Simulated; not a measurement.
# Te_O (+1) in a 96-atom cell of SiO2 (P4_2/mnm), part 2 of 2

How does the lattice of SiO2 (P4_2/mnm) respond to Te_O at charge +1, and which states lie at the filling edge? The model is a cell of 96 host atoms with 1 O taken out and 1 Te put in.

Plane-wave PAW DFT, r2SCAN; relaxation and single points of a defect supercell at fixed charge in a uniform background.

So far: The structure; Geometry, r2SCAN.

**3. Single point on the relaxed structure**

Level of this step: plane-wave PAW DFT, r2SCAN; single point of a charged defect supercell on the structure relaxed with r2SCAN; PAW set soft_1.

The relaxed structure is kept and the sampling changed to a 2×2×2 shifted mesh. This run also reports how far each state near the gap is spread, and the spin density at the nuclei.

The sampling is now a 2×2×2 shifted mesh.

qp1_M1.point/input.yaml

```yaml
crystal:
  checkpoint: "../qp1_M1.relax.run"
  host: checkpoint
total_charge: 1
basis:
  ecutwfc: 500
  xc_grid: 2
hamiltonian:
  xc: r2scan
  pseudopotentials: { kind: paw, paw: { folder: soft_1 } }
kpoints:
  mp_grid: { grid: [2, 2, 2], shift: [0.5, 0.5, 0.5] }
magnetization:
  spin_polarized: true
  initial_magnetization: 1
  spin_locking: { lock_magnetization: hard }
scf:
  occupations: { method: fermi_dirac, width: 0.01 }
  max_iter: 60
output:
  forces: true
  eigenvalues: true
  charged_corrections:
    epsilon: [3.41, 3.41, 3.58]
    static_epsilon: [11.6, 11.6, 9.01]
    defect_position: [0.528052, 0.721948, 0.375]
  eigenstates: { localisation: true }
  populations: true
  efg: {}
checkpoint:
  read: "../qp1_M1.relax.run"
  write: "../qp1_M1.point.run"
  compress: false
  write_wavefunctions: false
  write_every: 100000
```

On the command line:

```
$ dft run input.yaml --threads 8 --pin off --max-ram 22609MiB --backend cpu --events-out ev --progress --plain --runs-dir out
```

Numbers of over 12 decimals in the logs are rounded to 6 here.

The program printed:

```text
[...]
crystal.checkpoint: the structure is that of <dir>, a `relax` run, at its step 10: its result, under r2scan at a charge of 1 e; 96 atoms read, 0 with a starting moment; crystal.structure_sha256 for this input is
Te: output.efg is read without spin–orbit coupling, which moves field gradients at and beside such atoms by some per cent and up to a factor of two; PAW files take it under magnetization.noncollinear and magnetization.spin_orbit
[...]
Crystal: 96 atoms, lattice volume = 747.688 Å³
Basis set: ecut = 500 eV, 18959 PW (Γ), exchange–correlation on 150×150×180 points (8 copies of the dense FFT grid, shifted against one another)
Bands: 357, of which v1, the nominal top of the filled ones, is band 261 counted from 1 (260 counted from 0)
Symmetry: 1 space group operations
[...]
k-points: 4 of 8 (time reversal used)
[...]
Stability of the state it starts from, as read at its close in the collinear treatment: not read, because the mixer in use, unlike msr1, does not test its closes by its own steps (another_mixer); its run was given moments
Starting moments: Σ|m| = 1 μB on 96 of 96 sites; this step starts from the density that it was given
[...]
SCF iter   8: F=-63373.542351 eV  HF=-63373.542351 eV  |F-HF|=2.18e-9  |Δ(HF+E_count)|=   3.15e-8  Δρ=9.41e-7 (↑8.40e-7 ↓9.41e-7)  dr2=1.31e-8  dr2_τ=2.25e-10  dr2_m=2.55e-10  M=1.000 μB ∫|m|=1.158 μB  ethr=1.59e-11  ⟨swp⟩=3.5  Hψ=7064  notcnv=0
SCF 1 converged in 8 iterations: F = -63373.542351 eV  dr2 = 1.31e-8
[...]
this state was not tested for a lower state beside it, because the mixer in use, unlike msr1, does not test its closes by its own steps (another_mixer; see scf.mixing.algorithm and scf.lower_state_search)
SCF converged after 8 iterations
Magnetization: 1.0000 μB (261.0000 up, 260.0000 down)
Absolute magnetization: 1.1580 μB (∫|ρ↑−ρ↓|, with the PAW one-centre terms)
[...]
Per-site moments (μB) at R_I (Å): [(-4.677180571916232e-5, 0.700706), (-6.276580863316312e-6, 0.700581), (5.997819407572811e-7, 0.719320), [... 93 left out ...]
Free energy (F): -63373.542351 eV
[...]
Internal energy: -63373.542351 eV  (E = F + TS)
E sigma→0 (E₀):  -63373.542351 eV
Fermi energy:    12.927894 (↑ 14.805707, ↓ 12.490326) eV
[...]
--- Forces (eV/Å), atoms counted from 1 ---
  atom   1  Si    -0.00119927    -0.00425329    -0.01419531
  atom   2  Si    -0.00667529    -0.00171615     0.00413377
  [... 25 atoms left out ...]
  atom  28  Si    -0.00216754    -0.00315255     0.00456052
  [... 1 atom left out ...]
  atom  30  O     -0.02294338    -0.01686505     0.00341427
  [... 22 atoms left out ...]
  atom  53  O     -0.02186157    -0.01432408    -0.01243890
  [... 20 atoms left out ...]
  atom  74  Si    -0.01687419    -0.00742469     0.01126439
  [... 4 atoms left out ...]
  atom  79  O      0.03673127     0.03116742     0.00982781
  atom  80  O      0.02012135     0.03624616     0.01012263
  atom  81  Te     0.05035582    -0.02040717     0.01090043
  [... 1 atom left out ...]
  atom  83  O     -0.00907284     0.01000205     0.00105209
  [... 1 atom left out ...]
  atom  85  Si     0.01213926     0.03064931    -0.01513592
  [... 3 atoms left out ...]
  atom  89  O     -0.03593611    -0.02898137     0.00037299
  [... 7 atoms left out ...]
  max |Σ_I F_I| component: 8.21e-3 eV/Å
--- PAW observables at the nuclei: V_zz in 10²¹ V/m², potentials from the cell's mean, atoms counted from 1 ---
  [... 54 lines on atoms farther from the defect left out ...]
  atom  28  Si V_zz =    -7.501353   η = 0.1709   by run symmetry: allowed
            electrostatic potential = -1361.281933 V   contact ρ = 12846.083646 e/Å³   contact ρ_s (e/Å³): all electrons +0.013836, valence +0.015794
  [... 2 lines on atoms farther from the defect left out ...]
  atom  30  O  V_zz =   -10.569703   η = 0.0428   by run symmetry: allowed
[...]
atom  53  O  V_zz =   -10.552381   η = 0.0424   by run symmetry: allowed
[...]
atom  74  Si V_zz =    -8.292767   η = 0.0815   by run symmetry: allowed
[...]
atom  79  O  V_zz =   -10.849417   η = 0.2164   by run symmetry: allowed
[...]
atom  80  O  V_zz =   -10.887227   η = 0.2182   by run symmetry: allowed
[...]
atom  81  Te V_zz =   +54.027040   η = 0.1400   by run symmetry: allowed
[...]
atom  83  O  V_zz =   -11.049744   η = 0.2826   by run symmetry: allowed
[...]
atom  85  Si V_zz =    -8.282661   η = 0.0721   by run symmetry: allowed
[...]
atom  89  O  V_zz =    -9.982846   η = 0.2547   by run symmetry: allowed
[...]
F Makov-Payne    = n/a  (the rows are of the electrons' constant alone; dft place-levels tells what screens the charge)
[...]
--- Band table (eV; the first three rows and the last of 8) ---
[...]
[... further k-points left out ...]
--- Löwdin populations: 96 sites ---
  site symbol       q [e]    m [muB]
     0     Si      2.3263    -0.0001
     1     Si      2.3181    -0.0000
  [... 25 atoms left out ...]
    27     Si      2.5736    -0.0020
  [... 1 atom left out ...]
    29      O      6.7311     0.0261
  [... 22 atoms left out ...]
    52      O      6.7309     0.0265
  [... 20 atoms left out ...]
    73     Si      2.6089    -0.0079
  [... 4 atoms left out ...]
    78      O      6.7318     0.0154
    79      O      6.7325     0.0161
    80     Te     15.0112     0.7346
  [... 1 atom left out ...]
    82      O      6.7356     0.0025
  [... 1 atom left out ...]
    84     Si      2.6080    -0.0083
  [... 3 atoms left out ...]
    88      O      6.7651     0.0476
  [... 7 atoms left out ...]
  spilling = 0.012006 (of n_electrons = 521.000000)
```

Elapsed: 3.5 min, on 8 threads of Arm Neoverse V2, shared host; peak memory 11 GiB.

Under r2SCAN at a 2×2×2 shifted mesh the largest force component on this structure is 0.05 eV/Å.

States next to the filling edge at the first k-point, on the run's own zero (eigenstates.tsv). The participation number counts the atoms that a state is spread over, of 96; bands count from 0.

| spin | band | energy (eV) | occupation | participation | largest share on | share |
| --- | --- | --- | --- | --- | --- | --- |
| down | 254 | 9.655 | 1.00 | 42.2 | O22 | 0.05 |
| down | 255 | 9.712 | 1.00 | 42.5 | O45 | 0.05 |
| down | 256 | 9.808 | 1.00 | 54.4 | O12 | 0.03 |
| down | 257 | 10.363 | 1.00 | 59.4 | O95 | 0.02 |
| down | 258 | 11.203 | 1.00 | 10.4 | Te81 | 0.21 |
| down | 259 | 11.409 | 1.00 | 8.7 | Te81 | 0.28 |
| down | 260 | 13.633 | 0.00 | 3.9 | Te81 | 0.49 |
| down | 261 | 17.379 | 0.00 | 63.4 | Si28 | 0.05 |
| down | 262 | 18.056 | 0.00 | 20.1 | Si28 | 0.14 |
| down | 263 | 18.100 | 0.00 | 12.0 | Te81 | 0.19 |
| down | 264 | 18.359 | 0.00 | 53.6 | Si74 | 0.06 |
| up | 255 | 9.697 | 1.00 | 42.5 | O33 | 0.05 |
| up | 256 | 9.790 | 1.00 | 55.7 | O12 | 0.03 |
| up | 257 | 10.342 | 1.00 | 58.6 | O95 | 0.03 |
| up | 258 | 11.055 | 1.00 | 10.5 | Te81 | 0.21 |
| up | 259 | 11.255 | 1.00 | 8.8 | Te81 | 0.28 |
| up | 260 | 12.284 | 1.00 | 4.4 | Te81 | 0.45 |
| up | 261 | 17.325 | 0.00 | 48.4 | Si28 | 0.07 |
| up | 262 | 17.927 | 0.00 | 24.7 | Si28 | 0.12 |
| up | 263 | 17.990 | 0.00 | 11.2 | Te81 | 0.20 |
| up | 264 | 18.327 | 0.00 | 51.3 | Si74 | 0.06 |
| up | 265 | 18.713 | 0.00 | 62.3 | Si39 | 0.05 |

Under r2SCAN at the first k-point of a 2×2×2 shifted mesh, the highest filled state is spin up, spread over 4 of 96 atoms, and the lowest empty one, 1.35 eV above it, is spin down, spread over 4 of 96 atoms.

Löwdin populations of the atoms near the centre, and their excess over far atoms of the same element, which can also hold differences between inequivalent host sites (the log counts sites from 0):

| atom | distance from the centre (Å) | electrons | excess |
| --- | --- | --- | --- |
| Te81 | 0.39 | 15.011 | - |
| Si74 | 2.06 | 2.609 | 0.278 |
| Si85 | 2.07 | 2.608 | 0.278 |
| Si28 | 2.26 | 2.574 | 0.243 |
| O83 | 2.43 | 6.736 | 0.004 |
| O80 | 2.59 | 6.733 | 0.000 |
| O79 | 2.60 | 6.732 | 0.000 |
| O53 | 2.65 | 6.731 | -0.001 |

The largest moments in the atoms' spheres: Te81 0.23, O48 0.06, O89 0.05, O78 0.05, O53 0.03, O30 0.02 μB.

Contact couplings A = (2/3) μ0 ge μB gN μN ρs / (2S h), for each element's most abundant magnetic isotope:

| atom | isotope | distance from the centre (Å) | contact spin density (e/Å³) | A (MHz) |
| --- | --- | --- | --- | --- |
| Te81 | 125Te | 0.39 | 14.5 | -3045.8 |
| O89 | 17O | 2.66 | 0.451 | -40.5 |
| O78 | 17O | 2.66 | 0.420 | -37.7 |
| O48 | 17O | 2.98 | 0.391 | -35.1 |
| Si85 | 29Si | 2.07 | -0.146 | 19.3 |
| Si74 | 29Si | 2.06 | -0.137 | 18.1 |
| O80 | 17O | 2.59 | 0.191 | -17.1 |
| O79 | 17O | 2.60 | 0.181 | -16.3 |
| O53 | 17O | 2.65 | 0.175 | -15.7 |
| O30 | 17O | 2.66 | 0.173 | -15.5 |

From the caveats of place-levels on the r2SCAN run of this state at a 2×2×2 shifted mesh, each cut to its opening words:

- charge +1 (1 μB): its alignment with the host at atomic sites is doubtful: the mean over the far sites moves by +0.0696 eV from their farther parts to their nearer, more than [...]
- charge +1 (1 μB): flagged: stability check not made

**4. Summary of results**

```
charge                                                                 : +1
total moment                                                           : 1.00 μB, locked in the input
energy gained in the first finished relaxation of this state as set up : 21.74 eV, from the randomly displaced start
largest displacement from the ideal sites                              : 0.46 Å
neighbours of Te81                                                     : Si 2.17, Si 2.21, Si 2.21, O 2.49, O 2.49, O 2.49, O 2.50 Å
correction by place-levels, image charge and alignment (r2SCAN)        : 0.59 eV
move of Te81 off its site                                              : 0.39 Å
highest filled state at the first k-point                              : spin up, spread over 4 of 96 atoms
lowest empty state at the first k-point                                : 1.35 eV above it, spin down, spread over 4 of 96 atoms
largest contact hyperfine coupling                                     : -3046 MHz (125Te, Te81)
```

**Reading.** At charge +1 the cell relaxes by 21.74 eV from its start (a figure that depends in part on that start) in its first finished relaxation; after the last one (r2SCAN) atoms stand up to 0.46 Å from the ideal sites; at the first k-point the highest filled state is spread over 4 of 96 atoms and the lowest empty one lies 1.35 eV above it. place-levels (r2SCAN) holds charge +1 at 1 μB, and puts (+1/0) at 2.71 eV above the valence top, with a gap of 6.53 eV. The energy fell by 21.737 eV from the randomly displaced start; against the sites as typed, Si28 ends farthest off, by 0.46 Å, once the mean shift is taken out. Against a neutral run at the same places, place-levels reads the difference in charge as narrow (0.82 Å where it is widest against the cell, wide from 1.37 Å); the carrier so read can be that of either run. What this leaves open: r2SCAN makes the gap too small and tends to spread out bound carriers; spin–orbit coupling, which can matter with heavy atoms, is left out.

[Logs are printed without paths, hosts, clocks, repeated set-up lines and the standing remarks that a program may print on its own settings, such as how far it seeks lower states.]

[Hosts, paths, dates, database ids (printed as entryN), source tags and the programs' standing remarks are cut or masked in the printed files.]

[A defect's name tells the site on which it was built; relaxed atoms can leave that site.]

[For some hosts the program warned that the k-mesh of the response run may be too coarse for force constants and the static dielectric constant; such warnings are not shown here.]
